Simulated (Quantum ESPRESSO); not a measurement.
# NaCl (Fm-3m): potentials for phonons, part 2 of 3

Wanted: the same phonon run on NaCl (Fm-3m) at several levels.

Quantum ESPRESSO 7.5; DFT LDA, scalar-relativistic, plane waves, PseudoDojo norm-conserving pseudopotentials.

So far. Step 2 (A first look): A gap of 4.7 eV opens on this mesh, so the crystal is taken as an insulator; the start stands at -2.2 GPa. Step 4 (Ground state): The cell stands at -0.001 GPa, close enough for phonons.

The database entry behind the starting cell differs from later determinations by our own check (an axis about 0.4 % short against later determinations), so it need not match the best structure at ambient conditions.

## (5) Zone-centre response

At q = 0 one unit cell holds all displacements; symmetry groups them into irreducible representations that are solved one by one. The response to a field gives ε∞ and the Born charges, which polar modes need.

Contents of ph.in:

```
phonons
&inputph
   prefix = 'x'
   outdir = './tmp'
   fildyn = 'g.dyn'
   tr2_ph = 1.0d-18
   epsil = .true.
/
0.000000000000 0.000000000000 0.000000000000
```

On the command line:

```bash
OMP_NUM_THREADS=1 mpirun -n 4 ph.x -nk 4 -in ph.in > ph.out
```

Log:

```text
[banners, grids, parts of the stress and lines that vanish by symmetry left out]
[banner, memory and clock lines left out]
Program PHONON v.7.5

     ./tmp/x.save/

     IMPORTANT: XC functional enforced from input :
     Exchange-correlation= PW
                           (   1   4   0   0   0   0   0)
     Any further DFT definition will be discarded
     Please, verify this is what you really want

     G-vector sticks info

     Reading collected, re-writing distributed wavefunctions in ./tmp/

     Number and degeneracy of irreps per q-point
       N         xq(1)         xq(2)         xq(3)   N irreps
       1   0.000000000   0.000000000   0.000000000       2
        3   3

     Calculation of q =    0.0000000   0.0000000   0.0000000

     phonons

     bravais-lattice index     =            0
     lattice parameter (alat)  =       7.3041  a.u.
     unit-cell volume          =     275.5356 (a.u.)^3
     number of atoms/cell      =            2
     number of atomic types    =            2
     kinetic-energy cut-off    =      88.0000  Ry
     charge density cut-off    =     352.0000  Ry
     convergence threshold     =      1.0E-18
     beta                      =       0.7000
     number of iterations used =            4
     Exchange-correlation= PW
                           (   1   4   0   0   0   0   0)

     celldm(1)=    7.30406  celldm(2)=    0.00000  celldm(3)=    0.00000
     celldm(4)=    0.00000  celldm(5)=    0.00000  celldm(6)=    0.00000

     crystal axes: (cart. coord. in units of alat)
               a(1) = (  0.0000  0.7071  0.7071 )
               a(2) = (  0.7071  0.0000  0.7071 )
               a(3) = (  0.7071  0.7071  0.0000 )

     reciprocal axes: (cart. coord. in units 2 pi/alat)
               b(1) = ( -0.7071  0.7071  0.7071 )
               b(2) = (  0.7071 -0.7071  0.7071 )
               b(3) = (  0.7071  0.7071 -0.7071 )

     Atoms inside the unit cell:

     Cartesian axes

     site n.  atom      mass           positions (alat units)
        1  Na     22.9898   tau(    1) = (    0.00000    0.00000    0.00000  )
        2  Cl     35.4500   tau(    2) = (    0.70711    0.70711    0.70711  )

     Computing dynamical matrix for
                    q = (   0.0000000   0.0000000   0.0000000 )

     49 Sym.Ops. (with q -> -q+G )

     G cutoff =  475.6762  (  30731 G-vectors)     FFT grid: ( 45, 45, 45)
     number of k points=    16
                       cart. coord. in units 2pi/alat
        k(    1) = (   0.0000000   0.0000000   0.0000000), wk =   0.0092593
        k(    2) = (   0.1178511   0.1178511  -0.1178511), wk =   0.0740741
        k(    3) = (   0.2357023   0.2357023  -0.2357023), wk =   0.0740741
        [... further k-points left out ...]

     PseudoPot. # 1 for Na read from file:
     ./pseudo/Na.upf
     Pseudo is Norm-conserving, Zval =  9.0
     Using radial grid of 1968 points,  4 beta functions with:
                l(1) =   0
                l(2) =   0
                l(3) =   1
                l(4) =   1

     PseudoPot. # 2 for Cl read from file:
     ./pseudo/Cl.upf
     Pseudo is Norm-conserving + core correction, Zval =  7.0
     Using radial grid of 1016 points,  6 beta functions with:
                l(1) =   0
                l(2) =   0
                l(3) =   1
                l(4) =   1
                l(5) =   2
                l(6) =   2

     Mode symmetry, O_h (m-3m)  point group:

     Electric field:
     Dielectric constant
     Born effective charges as d Force / d E

     Atomic displacements:
     There are    2 irreducible representations

     Representation     1      3 modes -  To be done

     Representation     2      3 modes -  To be done

     Alpha used in Ewald sum =   2.8000

     Electric Fields Calculation

      iter #   1   av.it.:   6.2
      thresh= 1.000E-02 alpha_mix =  0.700 |ddv_scf|^2 =  9.795E-08

      iter #   2   av.it.:  11.9
      thresh= 3.130E-05 alpha_mix =  0.700 |ddv_scf|^2 =  1.451E-08

      iter #   3   av.it.:  11.6
      thresh= 1.204E-05 alpha_mix =  0.700 |ddv_scf|^2 =  6.557E-11

      iter #   4   av.it.:  12.0
      thresh= 8.097E-07 alpha_mix =  0.700 |ddv_scf|^2 =  6.911E-13

      iter #   5   av.it.:  12.0
      thresh= 8.313E-08 alpha_mix =  0.700 |ddv_scf|^2 =  3.582E-15

      iter #   6   av.it.:  12.1
      thresh= 5.985E-09 alpha_mix =  0.700 |ddv_scf|^2 =  1.431E-17

      iter #   7   av.it.:  13.0
      thresh= 3.783E-10 alpha_mix =  0.700 |ddv_scf|^2 =  4.421E-20

     End of electric fields calculation

          Dielectric constant in cartesian axis

          (       2.681599767      -0.000000000      -0.000000000 )
          (      -0.000000000       2.681599767      -0.000000000 )
          (      -0.000000000       0.000000000       2.681599767 )

          Effective charges (d Force / dE) in cartesian axis without acoustic sum rule applied (asr)

           atom    1  Na    Mean Z*:        1.07349
      Ex  (        1.07349        0.00000       -0.00000 )
      Ey  (       -0.00000        1.07349       -0.00000 )
      Ez  (       -0.00000       -0.00000        1.07349 )
           atom    2  Cl    Mean Z*:       -1.07569
      Ex  (       -1.07569       -0.00000        0.00000 )
      Ey  (       -0.00000       -1.07569        0.00000 )
      Ez  (        0.00000        0.00000       -1.07569 )

          Effective charges Sum: Mean:       -0.00220
             -0.00220       -0.00000        0.00000
             -0.00000       -0.00220        0.00000
             -0.00000        0.00000       -0.00220

          Effective charges (d Force / dE) in cartesian axis with asr applied:
           atom    1  Na    Mean Z*:        1.07459
      E*x (        1.07459        0.00000       -0.00000 )
      E*y (        0.00000        1.07459       -0.00000 )
      E*z (       -0.00000       -0.00000        1.07459 )
           atom    2  Cl    Mean Z*:       -1.07459
      E*x (       -1.07459       -0.00000        0.00000 )
      E*y (       -0.00000       -1.07459        0.00000 )
      E*z (        0.00000        0.00000       -1.07459 )

     Representation #   1 modes #   1   2   3

     Self-consistent Calculation

      iter #   1   av.it.:   6.0
      thresh= 1.000E-02 alpha_mix =  0.700 |ddv_scf|^2 =  2.267E-07

      iter #   2   av.it.:  12.2
      thresh= 4.762E-05 alpha_mix =  0.700 |ddv_scf|^2 =  2.747E-08

      iter #   3   av.it.:  11.8
      thresh= 1.657E-05 alpha_mix =  0.700 |ddv_scf|^2 =  2.990E-10

      iter #   4   av.it.:  11.8
      thresh= 1.729E-06 alpha_mix =  0.700 |ddv_scf|^2 =  9.846E-13

      iter #   5   av.it.:  12.4
      thresh= 9.923E-08 alpha_mix =  0.700 |ddv_scf|^2 =  1.324E-14

      iter #   6   av.it.:  12.3
      thresh= 1.151E-08 alpha_mix =  0.700 |ddv_scf|^2 =  2.654E-17

      iter #   7   av.it.:  12.7
      thresh= 5.152E-10 alpha_mix =  0.700 |ddv_scf|^2 =  3.652E-19

     End of self-consistent calculation

     Convergence has been achieved

     Representation #   2 modes #   4   5   6

     Self-consistent Calculation

      iter #   1   av.it.:   7.7
      thresh= 1.000E-02 alpha_mix =  0.700 |ddv_scf|^2 =  1.070E-06

      iter #   2   av.it.:  12.7
      thresh= 1.034E-04 alpha_mix =  0.700 |ddv_scf|^2 =  1.128E-08

      iter #   3   av.it.:  12.9
      thresh= 1.062E-05 alpha_mix =  0.700 |ddv_scf|^2 =  1.646E-09

      iter #   4   av.it.:  12.3
      thresh= 4.057E-06 alpha_mix =  0.700 |ddv_scf|^2 =  4.372E-12

      iter #   5   av.it.:  13.0
      thresh= 2.091E-07 alpha_mix =  0.700 |ddv_scf|^2 =  1.801E-14

      iter #   6   av.it.:  12.3
      thresh= 1.342E-08 alpha_mix =  0.700 |ddv_scf|^2 =  1.516E-16

      iter #   7   av.it.:  12.8
      thresh= 1.231E-09 alpha_mix =  0.700 |ddv_scf|^2 =  1.905E-18

      iter #   8   av.it.:  13.1
      thresh= 1.380E-10 alpha_mix =  0.700 |ddv_scf|^2 =  4.795E-21

     End of self-consistent calculation

     Convergence has been achieved

     Number of q in the star =    1
     List of q in the star:
          1   0.000000000   0.000000000   0.000000000

          Dielectric constant in cartesian axis

          (       2.681599767      -0.000000000      -0.000000000 )
          (      -0.000000000       2.681599767      -0.000000000 )
          (      -0.000000000       0.000000000       2.681599767 )

          Effective charges (d Force / dE) in cartesian axis without acoustic sum rule applied (asr)

           atom    1  Na    Mean Z*:        1.07349
      Ex  (        1.07349        0.00000       -0.00000 )
      Ey  (       -0.00000        1.07349       -0.00000 )
      Ez  (       -0.00000       -0.00000        1.07349 )
           atom    2  Cl    Mean Z*:       -1.07569
      Ex  (       -1.07569       -0.00000        0.00000 )
      Ey  (       -0.00000       -1.07569        0.00000 )
      Ez  (        0.00000        0.00000       -1.07569 )

          Effective charges Sum: Mean:       -0.00220
             -0.00220       -0.00000        0.00000
             -0.00000       -0.00220        0.00000
             -0.00000        0.00000       -0.00220

          Effective charges (d Force / dE) in cartesian axis with asr applied:
           atom    1  Na    Mean Z*:        1.07459
      E*x (        1.07459        0.00000       -0.00000 )
      E*y (        0.00000        1.07459       -0.00000 )
      E*z (       -0.00000       -0.00000        1.07459 )
           atom    2  Cl    Mean Z*:       -1.07459
      E*x (       -1.07459       -0.00000        0.00000 )
      E*y (       -0.00000       -1.07459        0.00000 )
      E*z (        0.00000        0.00000       -1.07459 )

     Diagonalizing the dynamical matrix

     q = (    0.000000000   0.000000000   0.000000000 )

 **************************************************************************
     freq (    1) =       0.115876 [THz] =       3.865204 [cm-1]
     freq (    2) =       0.115876 [THz] =       3.865204 [cm-1]
     freq (    3) =       0.115876 [THz] =       3.865204 [cm-1]
     freq (    4) =       5.650554 [THz] =     188.482194 [cm-1]
     freq (    5) =       5.650554 [THz] =     188.482194 [cm-1]
     freq (    6) =       5.650554 [THz] =     188.482194 [cm-1]
 **************************************************************************

     Mode symmetry, O_h (m-3m)  point group:

     freq (   1-   3) =          3.9  [cm-1]   --> T_1u G_15  G_4- I
     freq (   4-   6) =        188.5  [cm-1]   --> T_1u G_15  G_4- I
```

Run time: 47 s. Hardware: 4 MPI ranks of Intel Xeon Platinum 8375C at 2.90GHz (Ice Lake), shared host; 3.1 min of CPU time.

Numbers from this step:

```
miss of the charge sum rule                                       : 0.002200 e
largest acoustic frequency at the zone centre before the sum rule : 3.87 cm⁻¹
highest optical zone-centre mode (no LO-TO term)                  : 188.5 cm⁻¹
lowest optical zone-centre mode                                   : 188.5 cm⁻¹
mean high-frequency dielectric constant                           : 2.682
largest Born charge in size (third of the trace)                  : 1.076 e
```

Born charge (rows field, columns displacement), before the sum rule (e), principal values of the symmetric part by kind of site:

| atom | atoms with these values | low | middle | high | mean |
| --- | --- | --- | --- | --- | --- |
| Na1 | 1 | 1.07 | 1.07 | 1.07 | 1.07 |
| Cl2 | 1 | -1.08 | -1.08 | -1.08 | -1.08 |

In full for Na1:

```
1.07 0.00 0.00
0.00 1.07 0.00
0.00 0.00 1.07
```

High-frequency dielectric tensor:

```
2.68 0.00 0.00
0.00 2.68 0.00
0.00 0.00 2.68
```

The acoustic modes at Γ come out as far as 3.9 cm⁻¹ from zero, where they should vanish, a small numerical error; the Born charges miss their sum rule by 0.0022 e, which is good.

## (6) Modes with the sum rule

A rigid shift of the crystal must cost nothing, but grids and finite bases break this; the acoustic sum rule is imposed before the matrix is diagonalised again. With Born charges the intensities follow, and the static dielectric tensor.

Contents of dynmat.in:

```
&input
   fildyn = 'g.dyn'
   asr = 'simple'
   fileig = 'dynmat.eig'
   lperm = .true.
/
```

On the command line:

```bash
dynmat.x -in dynmat.in > dynmat.out
```

Log:

```text
[banner, memory and clock lines left out]
Program DYNMAT v.7.5

     Reading Dynamical Matrix from file g.dyn
     ...Force constants read
     ...epsilon and Z* read
     A direction for q was not specified:TO-LO splitting will be absent

     Polarizability (A^3 units)
     multiply by 0.640807 for Clausius-Mossotti correction
         5.463788   -0.000000   -0.000000
        -0.000000    5.463788    0.000000
        -0.000000   -0.000000    5.463788

     IR activities are in (D/A)^2/amu units

# mode   [cm-1]    [THz]      IR
    1     -0.00   -0.0000    0.0000
    2     -0.00   -0.0000    0.0000
    3     -0.00   -0.0000    0.0000
    4    188.42    5.6487    1.9103
    5    188.42    5.6487    1.9103
    6    188.42    5.6487    1.9103

Electronic dielectric permittivity tensor (relative, adimensional)
         2.681600   -0.000000   -0.000000
        -0.000000    2.681600    0.000000
        -0.000000   -0.000000    2.681600

 ... with zone-center polar mode contributions
         5.492376    0.000000    0.000000
         0.000000    5.492376    0.000000
         0.000000    0.000000    5.492376
```

It took 0.57 s on 1 thread.

This step gave:

* highest optical zone-centre mode (no LO-TO term): 188.4 cm⁻¹
* lowest optical zone-centre mode: 188.4 cm⁻¹
* mean static dielectric constant: 5.492

Unit eigenvectors of the mass-weighted matrix after the sum rule; no LO-TO term. Modes at Γ, with each element's share of the kinetic energy:

| mode | frequency (cm⁻¹) | symmetry | Na % | Cl % |
| --- | --- | --- | --- | --- |
| 1 | 0.0 | acoustic | 39 | 61 |
| 2 | 0.0 | acoustic | 39 | 61 |
| 3 | 0.0 | acoustic | 39 | 61 |
| 4 | 188.4 | T1u | 61 | 39 |
| 5 | 188.4 | T1u | 61 | 39 |
| 6 | 188.4 | T1u | 61 | 39 |

Displacements in mode 5 (188.4 cm⁻¹), the largest set to 1:
```
Na1  0.00  0.00  1.00
Cl2  0.00  0.00 -0.65
```

Degenerate modes summed, no LO-TO term. Lines of the infrared spectrum (strongest = 100):

| position (cm⁻¹) | lines merged | label | IR intensity, relative |
| --- | --- | --- | --- |
| 188 | 3 | T1u | 100 |

Static dielectric tensor (ions relaxed, fixed cell):

```
5.49 0.00 0.00
0.00 5.49 0.00
0.00 0.00 5.49
```

The rule moves no optical mode by more than 0.1 cm⁻¹.

## (7) Modes along a direction of q (1 0 0)

A longitudinal polar mode sets up a macroscopic field that stiffens it; the term hangs on the direction from which q goes to zero.

Contents of dynmat.in:

```
&input
   fildyn = 'g.dyn'
   asr = 'simple'
   fileig = 'dynmat.eig'
   q(1) = 1.0
   q(2) = 0.0
   q(3) = 0.0
/
```

On the command line:

```bash
dynmat.x -in dynmat.in > dynmat.out
```

Log:

```text
[banner, memory and clock lines left out]
Program DYNMAT v.7.5

     Reading Dynamical Matrix from file g.dyn
     ...Force constants read
     ...epsilon and Z* read

     Polarizability (A^3 units)
     multiply by 0.640807 for Clausius-Mossotti correction
         5.463788   -0.000000   -0.000000
        -0.000000    5.463788    0.000000
        -0.000000   -0.000000    5.463788

     IR activities are in (D/A)^2/amu units

# mode   [cm-1]    [THz]      IR
    1     -0.00   -0.0000    0.0000
    2     -0.00   -0.0000    0.0000
    3     -0.00   -0.0000    0.0000
    4    188.42    5.6487    1.9103
    5    188.42    5.6487    1.9103
    6    269.66    8.0841    1.9103
```

Run time: 0.57 s. Hardware: 1 thread.

Numbers from this step:

```yaml
highest_mode_moved_by_the_lo_to_term: 269.7 cm⁻¹
```

Zone-centre frequencies as printed; negative means imaginary. Modes:

| mode | frequency (cm⁻¹) |
| --- | --- |
| 1 | 0 |
| 2 | 0 |
| 3 | 0 |
| 4 | 188.4 |
| 5 | 188.4 |
| 6 | 269.7 |

The field moves one mode, from 188 to 270 cm⁻¹; the others stay.

## (8) Relaxing the cell and atoms, LDA, GBRV ultrasoft

Each level has its own equilibrium cell, and frequencies belong to that cell.

The potential files change with the level, under the same file names as before.

This step: DFT LDA, scalar-relativistic, plane waves, GBRV ultrasoft pseudopotentials (Quantum ESPRESSO 7.5).

Contents of relax.in:

```
&control
   calculation = 'vc-relax'
   prefix = 'x'
   outdir = './tmp'
   pseudo_dir = './pseudo'
   tprnfor = .true.
   tstress = .true.
   forc_conv_thr = 2.0d-05
   etot_conv_thr = 1.0d-07
   nstep = 40
/
&system
   ibrav = 0
   nat = 2
   ntyp = 2
   ecutwfc = 54
   ecutrho = 324.0
   occupations = 'fixed'
   nbnd = 10
/
&electrons
   conv_thr = 1.0d-11
   mixing_beta = 0.7
   electron_maxstep = 100
/
&ions
/
&cell
   press_conv_thr = 0.2
/
ATOMIC_SPECIES
 Na     22.9898  Na.upf
 Cl     35.4500  Cl.upf
CELL_PARAMETERS angstrom
     0.000000000    2.733067526    2.733067526
     2.733067526    0.000000000    2.733067526
     2.733067526    2.733067526    0.000000000
ATOMIC_POSITIONS crystal
 Na     0.000000000   0.000000000   0.000000000
 Cl     0.500000000   0.500000000   0.500000000
K_POINTS automatic
 6 6 6 0 0 0
```

On the command line:

```bash
OMP_NUM_THREADS=1 mpirun -n 4 pw.x -nk 4 -in relax.in > relax.out
```

Log:

```text
[banners, grids, parts of the stress and lines that vanish by symmetry left out]
[banner, memory and clock lines left out]
Program PWSCF v.7.5

[...]
kinetic-energy cutoff     =      54.0000  Ry
     charge density cutoff     =     324.0000  Ry
     scf convergence threshold =      1.0E-11
[...]
energy convergence thresh.=      1.0E-07
     force convergence thresh. =      2.0E-05
     press convergence thresh. =      2.0E-01
     Exchange-correlation=  SLA  PZ   NOGX NOGC
                           (   1   1   0   0   0   0   0)
[...]
48 Sym. Ops., with inversion, found
[...]
number of k points=    16
[...]
End of self-consistent calculation
[...]
highest occupied, lowest unoccupied level (ev):     1.5075    6.5687
!    total energy              =    -128.68663966 Ry
[...]
convergence has been achieved in  10 iterations
[...]
kinetic-energy cutoff     =      54.0000  Ry
     charge density cutoff     =     324.0000  Ry
     scf convergence threshold =      1.0E-13
[...]
press convergence thresh. =      2.0E-01
     Exchange-correlation=  SLA  PZ   NOGX NOGC
                           (   1   1   0   0   0   0   0)
[...]
48 Sym. Ops., with inversion, found
[...]
number of k points=    16
[...]
End of self-consistent calculation
[...]
highest occupied, lowest unoccupied level (ev):     1.4753    6.5203
!    total energy              =    -128.68664531 Ry
[...]
convergence has been achieved in  10 iterations
[...]
atom    1 type  1   force =    -0.00000000    0.00000000   -0.00000000
     atom    2 type  2   force =     0.00000000   -0.00000000    0.00000000
     Total force =     0.000000     Total SCF correction =     0.000000
[...]
total   stress  (Ry/bohr**3)                   (kbar)     P=        0.01
[...]
XML data file, charge density, pseudopotentials, collected wavefunctions
```

The job ended after 11 s (4 MPI ranks).

The steps of the relaxation:

| step | energy less that of the first step (eV) | largest force (eV/Å) | pressure (GPa) | volume (Å³) |
| --- | --- | --- | --- | --- |
| 1 | 0.0000 | 0.0000 | 0.12 | 40.83 |
| 2 | 0.0000 | 0.0000 | 0.10 | 40.86 |
| 3 | 0.0000 | 0.0000 | 0.08 | 40.88 |
| 4 | -0.0001 | 0.0000 | 0.05 | 40.93 |
| 5 | -0.0001 | 0.0000 | 0.00 | 40.98 |
| 6 | -0.0001 | 0.0000 | 0.00 | 40.98 |
| 7 | -0.0001 | 0.0000 | 0.00 | 40.98 |

| conventional cell, symmetrised | before | after | change |
| --- | --- | --- | --- |
| a (Å) | 5.466 | 5.473 | +0.1 % |
| b (Å) | 5.466 | 5.473 | +0.1 % |
| c (Å) | 5.466 | 5.473 | +0.1 % |
| volume (Å³/atom) | 20.42 | 20.49 | +0.4 % |

Final coordinates:

```
Na Cl
1.0
     0.00000    2.73652    2.73652
     2.73652    0.00000    2.73652
     2.73652    2.73652    0.00000
Na Cl
1 1
Direct
  0.00000 0.00000 0.00000
  0.50000 0.50000 0.50000
```

Numbers from this step:

```yaml
volume_per_atom: 20.49 Å³
pressure: 0.001 GPa
gap_on_the_k_mesh: 5.045 eV
```

The volume changes by +0.4 % from the cell with which this run began.

(Continued in part 3 of 3.)

[Host names and launcher messages were left out of these logs when they were recorded.]

[Logs are printed without paths, hosts, clocks, repeated set-up lines and the standing remarks that a program may print on its own settings, such as how far it seeks lower states.]

[Hosts, paths, dates, database ids (printed as entryN), source tags and the programs' standing remarks are cut or masked in the printed files.]
